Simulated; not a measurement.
**A scaling study of G0W0 on KH2N (P2_1/m)**

Aim: time one G0W0 calculation on KH2N (P2_1/m) in larger cells, without symmetry and on fewer threads.

Method: G0W0 on LDA, plane waves, PAW.

### Step 1. Set-up

The structure is monoclinic, space group P2_1/m (No. 11). The conventional cell has a = 4.586 Å, b = 3.904 Å, c = 6.223 Å, α = 90.00°, β = 95.80°, γ = 90.00°. K has 6 H at 2.75 to 2.80 Å and 6 N at 2.99 to 3.26 Å nearest. Nearest to H lie 1 N at 1.04 Å and 3 H at 1.64 to 2.34 Å and 3 K at 2.75 to 2.80 Å. N has 6 H at 1.04 to 3.15 Å and 6 K at 2.99 to 3.26 Å nearest. Farther neighbours and most contacts between anions are not listed.

The cell and positions come from the Crystallography Open Database and are kept as given unless a step says otherwise. The default PAW set here is soft_2. Its files were made with PBE.

### Step 2. 8 atoms (1×1×1 cells), 2×4×2 mesh

G0W0 replaces the xc potential by the self-energy, built once from these orbitals. Only a window of levels is corrected, while the sums run over the empty bands that the input names.

Contents of input.yaml:

```yaml
crystal:
  lattice:
    - [4.586, 0.0, 0.0]
    - [0.0, 3.904, 0.0]
    - [-0.6288733374, 0.0, 6.191142651]
  atoms:
    - { symbol: K, position: [0.228, 0.25, 0.295] }
    - { symbol: K, position: [0.772, 0.75, 0.705] }
    - { symbol: H, position: [0.29, 0.04, 0.88] }
    - { symbol: H, position: [0.71, 0.54, 0.12] }
    - { symbol: H, position: [0.71, 0.96, 0.12] }
    - { symbol: H, position: [0.29, 0.46, 0.88] }
    - { symbol: "N", position: [0.289, 0.25, 0.778] }
    - { symbol: "N", position: [0.711, 0.75, 0.222] }
kpoints:
  mp_grid: { grid: [2, 4, 2] }
hamiltonian:
  xc: lda
scf:
  occupations: { method: fixed }
gw:
  n_empty_bands: 116
  ecut_chi: 60.0
  qp_bands: [v1, c1]
  qp_kpoints: band_edges
  screening: { model: contour_deformation }
```

Run with:

```
> dft run input.yaml --threads 16 --pin off --max-ram 36864MiB --backend cpu --events-out ev --progress --plain --runs-dir out
```

Numbers of over 12 decimals in the logs are rounded to 6 here.

Log:

```text
Engine: dft, aarch64-unknown-linux-gnu
Pseudopotentials: kind: paw
Pseudopotential: K, paw, valence charge 9, recommended cutoff 420 eV (normal), K.paw
Pseudopotential: H, paw, valence charge 1, recommended cutoff 420 eV (normal), H.paw
Pseudopotential: N, paw, valence charge 5, recommended cutoff 420 eV (normal), N.paw
Functional definition: SPW92
  exchange = slater_x
  correlation = pw_c
Crystal: 8 atoms, lattice volume = 110.845 Å³
Basis set: ecut = 420 eV, 2145 PW (Γ)
Bands: 24, of which v1, the nominal top of the filled ones, is band 16 counted from 1 (15 counted from 0)
Symmetry: 4 space group operations
Space group: P21/m (ITA 11), of the structure as read, at distance tolerance 4.8e-5 Å
k-points: 12 of 16
Non-local potential: K, projectors of the file, l = 0: 3, l = 1: 2, l = 2: 2
Non-local potential: H, projectors of the file, l = 0: 2, l = 1: 1
Non-local potential: N, projectors of the file, l = 0: 2, l = 1: 2, l = 2: 1
PAW form: soft (Blöchl's): semilocal exchange-correlation on the pseudo side does not see the compensation charge
PAW frozen core: K, regenerated for the run's functional, and the local potential with it (the file was generated under x = pbe(κ = 0.804, μ = 0.219515), c = pbe(β = 0.066725))
PAW frozen core: N, regenerated for the run's functional, and the local potential with it (the file was generated under x = pbe(κ = 0.804, μ = 0.219515), c = pbe(β = 0.066725))
PAW one-centre angular grid: K, 110 points (default); XC on 64 Gauss nodes
PAW one-centre angular grid: H, 110 points (default); XC on 64 Gauss nodes
PAW one-centre angular grid: N, 110 points (default); XC on 64 Gauss nodes
Initial density: superposition of atomic densities (neutral atoms: chi_scale 0, normalization atom), corrected by the library's trained network
Initial wavefunctions: pseudopotential atomic-orbital guess
Functional: x = slater, c = lda
SCF iter   1: F=—  HF=-3805.585762 eV  |F-HF|=—  |Δ(HF+E_count)|=         —  Δρ=8.93e-3  dr2=7.71e-2  ethr=1.77e-3  ⟨swp⟩=4.6  Hψ=1247  notcnv=0  defer=72
preconditioner: auto → Resta (q_TF=auto, 2.218 Å⁻¹)  ε∞=2.6  [insulator: Δε(μ)=1.594 eV  Ē_g=14.752 eV  n_scr=20 (ndim 8)  ℏωp=18.7 eV  f_vac=0.062  ε∞_Penn≈2.6]
SCF iter   2: F=—  HF=-3805.564939 eV  |F-HF|=—  |Δ(HF+E_count)|=   2.08e-2  Δρ=4.55e-3  dr2=1.27e-2  ethr=2.41e-4  ⟨swp⟩=2.1  Hψ=456  notcnv=0  defer=72
SCF iter   3: F=—  HF=-3805.561325 eV  |F-HF|=—  |Δ(HF+E_count)|=   3.61e-3  Δρ=1.58e-3  dr2=3.36e-3  ethr=3.95e-5  ⟨swp⟩=2.0  Hψ=437  notcnv=0  defer=72
SCF iter   4: F=—  HF=-3805.560496 eV  |F-HF|=—  |Δ(HF+E_count)|=   8.29e-4  Δρ=2.92e-4  dr2=6.64e-5  ethr=1.05e-5  ⟨swp⟩=2.0  Hψ=331  notcnv=0  defer=72
SCF iter   5: F=—  HF=-3805.560533 eV  |F-HF|=—  |Δ(HF+E_count)|=   3.76e-5  Δρ=6.07e-5  dr2=3.33e-6  ethr=2.08e-7  ⟨swp⟩=2.3  Hψ=391  notcnv=0  defer=45
SCF iter   6: F=—  HF=-3805.560535 eV  |F-HF|=—  |Δ(HF+E_count)|=   1.48e-6  Δρ=1.06e-5  dr2=1.65e-7  ethr=1.04e-8  ⟨swp⟩=2.2  Hψ=389  notcnv=0  defer=49
SCF iter   7: F=-3805.560535 eV  HF=-3805.560535 eV  |F-HF|=1.75e-9  |Δ(HF+E_count)|=   1.73e-7  Δρ=3.09e-6  dr2=8.34e-9  ethr=3.13e-10  ⟨swp⟩=8.6  Hψ=1423  notcnv=0
SCF 1 converged in 7 iterations: F = -3805.560535 eV  dr2 = 8.34e-9
[...]
NSCF: frozen V_eff on 12 k-points
G₀W₀ screening: q 1/12
[... further progress lines ...]
NSCF: frozen V_eff on 1 k-points
NSCF: frozen V_eff on 1 k-points
SCF converged after 7 iterations
Free energy (F): -3805.560535 eV
Harris-Foulkes:  -3805.560535 eV  (|F-HF|=1.75e-9)
Internal energy: -3805.560535 eV  (E = F + TS)
E sigma→0 (E₀):  -3805.560535 eV
Fermi energy:    2.467513 eV
--- Per-component energies (eV) ---
  E_band       = -284.568580
  E_kinetic    = 820.442091
  E_local      = -1761.439943  (includes V_loc(G=0)·N_el)
  E_nonlocal   = 131.184253
  E_hartree    = 575.819992
  E_xc         = -418.428492
  E_vxc        = -522.871077  (∫ρ·V_xc dr)
  E_paw        = -1723.387469  (= ΣΔE_a)
  E_vpaw       = -103.521117  (= ΣTr[D̂ρ^β])
  E_aug_tail   = -0.004899  (compensation charges beyond the density's cutoff)
  E_ewald      = -1430.421157
  E_core_change = 0.675088  (= ΣΔE_core)
  E_smearing   = -0.000000  (= −TS)
  E_closure    = 0.000000  (closes the sum)
  Σ components = -3805.560535   (vs F -3805.560535, Δ=0.00e0)
--- Band table (eV; the first three rows and the last of 12) ---
  k-point 0: bands = [... 12 lower, -0.1951, 0.4844, 2.0264, 2.4675, 4.1712, 6.1566, 8.0681, 8.3869, ... 4 higher]
  k-point 1: bands = [... 12 lower, -0.2395, -0.0271, 2.0105, 2.4265, 5.3026, 6.1713, 7.1155, 7.1203, ... 4 higher]
  k-point 2: bands = [... 12 lower, 0.0335, 0.5379, 1.9893, 2.2951, 5.2068, 7.1774, 7.6817, 7.7697, ... 4 higher]
  k-point 11: bands = [... 12 lower, 0.1999, 0.1999, 2.0195, 2.0195, 7.6462, 7.6462, 7.7465, 7.7465, ... 4 higher]
--- G₀W₀: contour deformation, 6 samples at zero and on the imaginary axis and 1 off it, 16 q-points, 116 empty bands' worth ---
  eigenvalues of the whole cell's RPA ε∞ on this k-mesh (on a slab, of 1 + 4πα/V) = 2.3544, 2.6355, 4.3687; static W/v taken at q = 0 is 0.285535
  gw.qp_kpoints: band_edges: 10 of 12 stored k-points solved, in 1 pass; an edge of the gap read off the rows below is read off those points alone
    valence top: of the k-points left out ik 9 came nearest to being solved in a further pass, in band 16 (counted from 1, as in the quasiparticle table): it holds the edge there only if its correction is more favourable than any solved in that band by at least 0.564 eV; those differ by 0.134 eV
    conduction bottom: of the k-points left out ik 8 came nearest to being solved in a further pass, in band 17 (counted from 1, as in the quasiparticle table): it holds the edge there only if its correction is more favourable than any solved in that band by at least 2.544 eV; those differ by 0.276 eV
  `?` marks the rows in doubt; gw_qp.tsv's column doubts and the gw_qp event give each row's grounds
    ik  band        ε_KS         Σx   Σc(E_QP)       V_xc       Z   E_QP_lin       E_QP  E_QP is
     0    16      2.4675   -20.4409     3.5350   -16.2431  0.7219     1.7823     1.8048  root
     0    17      4.1712    -5.1829    -3.5127    -9.6905  0.7921     5.2263     5.1661  root
     1    16      2.4265   -20.3925     3.5361   -16.1736  0.7222     1.7195     1.7437  root
     1    17      5.3026    -6.0503    -3.6639   -10.8866  0.7807     6.5776     6.4751  root ?
     2    16      2.2951   -20.1205     3.5443   -15.8895  0.7205     1.5836     1.6084  root
     2    17      5.2068    -5.5456    -3.6206   -10.2507  0.7859     6.3707     6.2914  root
     3    16      2.2710   -20.1086     3.5477   -15.8620  0.7207     1.5462     1.5722  root
     3    17      6.0826    -6.1656    -3.7496   -11.1376  0.7747     7.4253     7.3049  root ?
     4    16      2.0298   -19.6837     3.5616   -15.3897  0.7182     1.2678     1.2975  root
     4    17      6.8535    -4.8364    -3.8291    -9.9367  0.7788     8.2678     8.1247  root ?
     5    16      2.0184   -19.6373     3.5542   -15.3509  0.7182     1.2565     1.2862  root
     5    17      7.0523    -4.9093    -3.7457    -9.8149  0.7784     8.3152     8.2122  root ?
     6    16      1.5020   -18.4323     3.3517   -14.2843  0.7182     0.6674     0.7057  root
     6    17      6.3870    -6.5103    -3.6001   -11.3475  0.7674     7.7516     7.6241  root ?
     7    16      1.7788   -19.2951     3.4247   -15.1223  0.7210     0.9992     1.0307  root
     7    17      6.4944    -5.6786    -3.8264   -10.6823  0.7772     7.7792     7.6717  root ?
    10    16      2.0552   -19.6829     3.4539   -15.4926  0.7211     1.2889     1.3188  root
    10    17      6.5004    -4.1402    -3.6362    -9.0062  0.7894     7.8540     7.7302  root ?
    11    16      2.0195   -19.5555     3.4323   -15.3815  0.7215     1.2474     1.2778  root
    11    17      7.6462    -4.1676    -3.7817    -9.2130  0.7843     9.0493     8.9099  root ?
```

Wall time 3.1 s (16 threads of Arm Neoverse V2, shared host); peak memory 0.84 GiB; 35 s of CPU time.

This step gave:

| Property | Result |
| --- | --- |
| bands summed | 132 |
| RPA ε∞ on this mesh (eigenvalues) | 2.354, 2.635, 4.369 |
| plane waves in the screening matrix | 117 |
| q-points in the mesh | 16 |
| G0W0 gap on the mesh | 3.361 eV |
| k of the valence top | 0, 0, 0 |
| k of the conduction bottom | 0, 0, 0 |
| starting gap on the mesh | 1.704 eV |
| Z at the valence top | 0.7219 |
| Z at the conduction bottom | 0.7921 |
| least direct G0W0 gap on the computed points | 3.361 eV |

The gap on the mesh goes from 1.70 eV to 3.36 eV, a correction of +1.66 eV. Between the two edge states, bare exchange in place of the xc potential would open the gap by 8.71 eV, and correlation takes back 7.05 eV.

### Step 3. No symmetry, 2×4×2 mesh

Changes to input.yaml since step 2:

```diff
@@ -14,2 +14,3 @@
     - { symbol: "N", position: [0.711, 0.75, 0.222] }
+  symmetry: { detect: false }
 kpoints:
```

Log:

```text
[...]
Crystal: 8 atoms, lattice volume = 110.845 Å³
Basis set: ecut = 420 eV, 2145 PW (Γ)
Bands: 24, of which v1, the nominal top of the filled ones, is band 16 counted from 1 (15 counted from 0)
Symmetry: 1 space group operations
k-points: 12 of 16 (time reversal used)
[...]
7    17      6.4944    -5.6786    -3.8264   -10.6823  0.7772     7.7792     7.6717  root ?
    10    16      2.0552   -19.6829     3.4539   -15.4926  0.7211     1.2889     1.3188  root
    10    17      6.5004    -4.1402    -3.6362    -9.0062  0.7894     7.8540     7.7302  root ?
    11    16      2.0195   -19.5555     3.4323   -15.3815  0.7215     1.2474     1.2778  root
    11    17      7.6462    -4.1676    -3.7817    -9.2130  0.7843     9.0494     8.9099  root ?
[key lines of the parts left out:]
SCF converged after 8 iterations
Free energy (F): -3805.560535 eV
Fermi energy:    2.467498 eV
```

Wall time 4 s (16 threads); peak memory 1.3 GiB; 45 s of CPU time.

This step gave:

* bands summed: 132
* RPA ε∞ on this mesh (eigenvalues): 2.354, 2.635, 4.369
* plane waves in the screening matrix: 117
* G0W0 gap on the mesh: 3.361 eV
* k of the valence top: 0, 0, 0
* k of the conduction bottom: 0, 0, 0
* starting gap on the mesh: 1.704 eV
* least direct G0W0 gap on the computed points: 3.361 eV

Against the run with 2×4×2 mesh, 116 empty bands, screening to 60 eV, the gap moves by +0.000 eV.

### Step 4. 1 thread, 2×4×2 mesh

Changes to input.yaml since step 3:

```diff
@@ -14,3 +14,2 @@
     - { symbol: "N", position: [0.711, 0.75, 0.222] }
-  symmetry: { detect: false }
 kpoints:
```

Run with:

```
> dft run input.yaml --threads 1 --pin off --max-ram 36864MiB --backend cpu --events-out ev --progress --plain --runs-dir out
```

Log:

```text
[...]
Crystal: 8 atoms, lattice volume = 110.845 Å³
Basis set: ecut = 420 eV, 2145 PW (Γ)
Bands: 24, of which v1, the nominal top of the filled ones, is band 16 counted from 1 (15 counted from 0)
Symmetry: 4 space group operations
[...]
k-points: 12 of 16
[...]
7    17      6.4944    -5.6786    -3.8264   -10.6823  0.7772     7.7792     7.6717  root ?
    10    16      2.0552   -19.6829     3.4539   -15.4926  0.7211     1.2889     1.3188  root
    10    17      6.5004    -4.1402    -3.6362    -9.0062  0.7894     7.8540     7.7302  root ?
    11    16      2.0195   -19.5555     3.4323   -15.3815  0.7215     1.2474     1.2778  root
    11    17      7.6462    -4.1676    -3.7817    -9.2130  0.7843     9.0493     8.9099  root ?
[key lines of the parts left out:]
SCF converged after 7 iterations
Free energy (F): -3805.560535 eV
Fermi energy:    2.467513 eV
```

Wall time 22 s (1 thread); peak memory 0.35 GiB.

Numbers from this step:

```yaml
bands_summed: 132
rpa_eps_infinity_on_this_mesh_eigenvalues: 2.354, 2.635, 4.369
plane_waves_in_the_screening_matrix: 117
g0w0_gap_on_the_mesh: 3.361 eV
k_of_the_valence_top: 0, 0, 0
k_of_the_conduction_bottom: 0, 0, 0
starting_gap_on_the_mesh: 1.704 eV
least_direct_g0w0_gap_on_the_computed_points: 3.361 eV
```

Against the run with 2×4×2 mesh, 116 empty bands, screening to 60 eV, the gap moves by +0.000 eV.

### Step 5. 2 threads, 2×4×2 mesh

input.yaml is that of step 4.

Run with:

```
> dft run input.yaml --threads 2 --pin off --max-ram 36864MiB --backend cpu --events-out ev --progress --plain --runs-dir out
```

Log:

```text
[...]
Crystal: 8 atoms, lattice volume = 110.845 Å³
Basis set: ecut = 420 eV, 2145 PW (Γ)
Bands: 24, of which v1, the nominal top of the filled ones, is band 16 counted from 1 (15 counted from 0)
Symmetry: 4 space group operations
[...]
k-points: 12 of 16
[...]
7    17      6.4944    -5.6786    -3.8264   -10.6823  0.7772     7.7792     7.6717  root ?
    10    16      2.0552   -19.6829     3.4539   -15.4926  0.7211     1.2889     1.3188  root
    10    17      6.5004    -4.1402    -3.6362    -9.0062  0.7894     7.8540     7.7302  root ?
    11    16      2.0195   -19.5555     3.4323   -15.3815  0.7215     1.2474     1.2778  root
    11    17      7.6462    -4.1676    -3.7817    -9.2130  0.7843     9.0493     8.9099  root ?
[key lines of the parts left out:]
SCF converged after 7 iterations
Free energy (F): -3805.560535 eV
Fermi energy:    2.467513 eV
```

Wall time 12 s (2 threads); peak memory 0.4 GiB.

(Unchanged from step 4.)

Against the run with 2×4×2 mesh, 116 empty bands, screening to 60 eV, the gap moves by +0.000 eV.

### Step 6. 4 threads, 2×4×2 mesh

input.yaml is that of step 5.

Run with:

```
> dft run input.yaml --threads 4 --pin off --max-ram 36864MiB --backend cpu --events-out ev --progress --plain --runs-dir out
```

Log:

```text
[...]
Crystal: 8 atoms, lattice volume = 110.845 Å³
Basis set: ecut = 420 eV, 2145 PW (Γ)
Bands: 24, of which v1, the nominal top of the filled ones, is band 16 counted from 1 (15 counted from 0)
Symmetry: 4 space group operations
[...]
k-points: 12 of 16
[...]
7    17      6.4944    -5.6786    -3.8264   -10.6823  0.7772     7.7792     7.6717  root ?
    10    16      2.0552   -19.6829     3.4539   -15.4926  0.7211     1.2889     1.3188  root
    10    17      6.5004    -4.1402    -3.6362    -9.0062  0.7894     7.8540     7.7302  root ?
    11    16      2.0195   -19.5555     3.4323   -15.3815  0.7215     1.2474     1.2778  root
    11    17      7.6462    -4.1676    -3.7817    -9.2130  0.7843     9.0493     8.9099  root ?
[key lines of the parts left out:]
SCF converged after 7 iterations
Free energy (F): -3805.560535 eV
Fermi energy:    2.467513 eV
```

The job ended after 6.8 s (4 threads; peak memory 0.49 GiB).

This step gave:

- bands summed: 132
- RPA ε∞ on this mesh (eigenvalues): 2.354, 2.635, 4.369
- plane waves in the screening matrix: 117
- G0W0 gap on the mesh: 3.361 eV
- k of the valence top: 0, 0, 0
- k of the conduction bottom: 0, 0, 0
- starting gap on the mesh: 1.704 eV
- least direct G0W0 gap on the computed points: 3.361 eV

Against the run with 2×4×2 mesh, 116 empty bands, screening to 60 eV, the gap moves by +0.000 eV.

### Step 7. 8 threads, 2×4×2 mesh

input.yaml is that of step 6.

Run with:

```
> dft run input.yaml --threads 8 --pin off --max-ram 36864MiB --backend cpu --events-out ev --progress --plain --runs-dir out
```

Log:

```text
[...]
Crystal: 8 atoms, lattice volume = 110.845 Å³
Basis set: ecut = 420 eV, 2145 PW (Γ)
Bands: 24, of which v1, the nominal top of the filled ones, is band 16 counted from 1 (15 counted from 0)
Symmetry: 4 space group operations
[...]
k-points: 12 of 16
[...]
7    17      6.4944    -5.6786    -3.8264   -10.6823  0.7772     7.7792     7.6717  root ?
    10    16      2.0552   -19.6829     3.4539   -15.4926  0.7211     1.2889     1.3188  root
    10    17      6.5004    -4.1402    -3.6362    -9.0062  0.7894     7.8540     7.7302  root ?
    11    16      2.0195   -19.5555     3.4323   -15.3815  0.7215     1.2474     1.2778  root
    11    17      7.6462    -4.1676    -3.7817    -9.2130  0.7843     9.0493     8.9099  root ?
[key lines of the parts left out:]
SCF converged after 7 iterations
Free energy (F): -3805.560535 eV
Fermi energy:    2.467513 eV
```

The job ended after 4.3 s (8 threads; peak memory 0.67 GiB; 29 s of CPU time).

This step gave:

- bands summed: 132
- RPA ε∞ on this mesh (eigenvalues): 2.354, 2.635, 4.369
- plane waves in the screening matrix: 117
- G0W0 gap on the mesh: 3.361 eV
- k of the valence top: 0, 0, 0
- k of the conduction bottom: 0, 0, 0
- starting gap on the mesh: 1.704 eV
- least direct G0W0 gap on the computed points: 3.361 eV

Against the run with 2×4×2 mesh, 116 empty bands, screening to 60 eV, the gap moves by +0.000 eV.

### Step 8. 16 atoms (1×2×1 cells), 2×2×2 mesh

Contents of input.yaml:

```yaml
crystal:
  lattice:
    - [4.586, 0.0, 0.0]
    - [0.0, 7.808, 0.0]
    - [-0.6288733374, 0.0, 6.191142651]
  atoms:
    - { symbol: K, position: [0.228, 0.125, 0.295] }
    - { symbol: K, position: [0.772, 0.375, 0.705] }
    - { symbol: H, position: [0.29, 0.02, 0.88] }
    - { symbol: H, position: [0.71, 0.27, 0.12] }
    - { symbol: H, position: [0.71, 0.48, 0.12] }
    - { symbol: H, position: [0.29, 0.23, 0.88] }
    - { symbol: "N", position: [0.289, 0.125, 0.778] }
    - { symbol: "N", position: [0.711, 0.375, 0.222] }
    - { symbol: K, position: [0.228, 0.625, 0.295] }
    - { symbol: K, position: [0.772, 0.875, 0.705] }
    - { symbol: H, position: [0.29, 0.52, 0.88] }
    - { symbol: H, position: [0.71, 0.77, 0.12] }
    - { symbol: H, position: [0.71, 0.98, 0.12] }
    - { symbol: H, position: [0.29, 0.73, 0.88] }
    - { symbol: "N", position: [0.289, 0.625, 0.778] }
    - { symbol: "N", position: [0.711, 0.875, 0.222] }
kpoints:
  mp_grid: { grid: [2, 2, 2] }
hamiltonian:
  xc: lda
scf:
  occupations: { method: fixed }
gw:
  n_empty_bands: 232
  ecut_chi: 60.0
  qp_bands: [v1, c1]
  qp_kpoints: band_edges
  screening: { model: contour_deformation }
```

Run with:

```
> dft run input.yaml --threads 16 --pin off --max-ram 36864MiB --backend cpu --events-out ev --progress --plain --runs-dir out
```

Log:

```text
[...]
Crystal: 16 atoms, lattice volume = 221.689 Å³
Basis set: ecut = 420 eV, 4323 PW (Γ)
Bands: 48, of which v1, the nominal top of the filled ones, is band 32 counted from 1 (31 counted from 0)
Symmetry: 8 space group operations
[...]
k-points: 8
[...]
5    33      6.4944    -5.6786    -3.8262   -10.6823  0.7772     7.7794     7.6719  root ?
     6    32      1.7883   -19.1489     3.4220   -14.9609  0.7195     0.9886     1.0223  root
     6    33      6.7155    -5.3850    -3.7214   -10.3886  0.7735     8.1413     7.9978  root ?
     7    32      1.9039   -19.3880     3.4184   -15.2264  0.7215     1.1300     1.1607  root
     7    33      7.1193    -5.8947    -3.8038   -10.9462  0.7667     8.5045     8.3670  root ?
[key lines of the parts left out:]
SCF converged after 7 iterations
Free energy (F): -7611.121070 eV
Fermi energy:    2.467509 eV
```

Elapsed: 8.4 s, on 16 threads; peak memory 1.8 GiB.

Numbers from this step:

| Property | Result |
| --- | --- |
| bands summed | 264 |
| RPA ε∞ on this mesh (eigenvalues) | 2.354, 2.635, 4.369 |
| plane waves in the screening matrix | 225 |
| G0W0 gap on the mesh | 3.361 eV |
| k of the valence top | 0, 0, 0 |
| k of the conduction bottom | 0, 0, 0 |
| starting gap on the mesh | 1.704 eV |
| least direct G0W0 gap on the computed points | 3.361 eV |

The gap on the mesh goes from 1.70 eV to 3.36 eV, a correction of +1.66 eV. Between the two edge states, bare exchange in place of the xc potential would open the gap by 8.71 eV, and correlation takes back 7.05 eV.

(Continued in part 2 of 2.)

[Paths, hosts, dates, memory and timing lines, banners, echoed tables and standing remarks are left out of the program output.]

[Logs are printed without paths, hosts, clocks, repeated set-up lines and the standing remarks that a program may print on its own settings, such as how far it seeks lower states.]

[Runs of the session that timed out or met a known fault of the program may be left out.]

[Cells called generated may have been cut or substituted from an entry of the Crystallography Open Database or the Materials Project.]

[Hosts, paths, dates, database ids (printed as entryN), source tags and the programs' standing remarks are cut or masked in the printed files.]
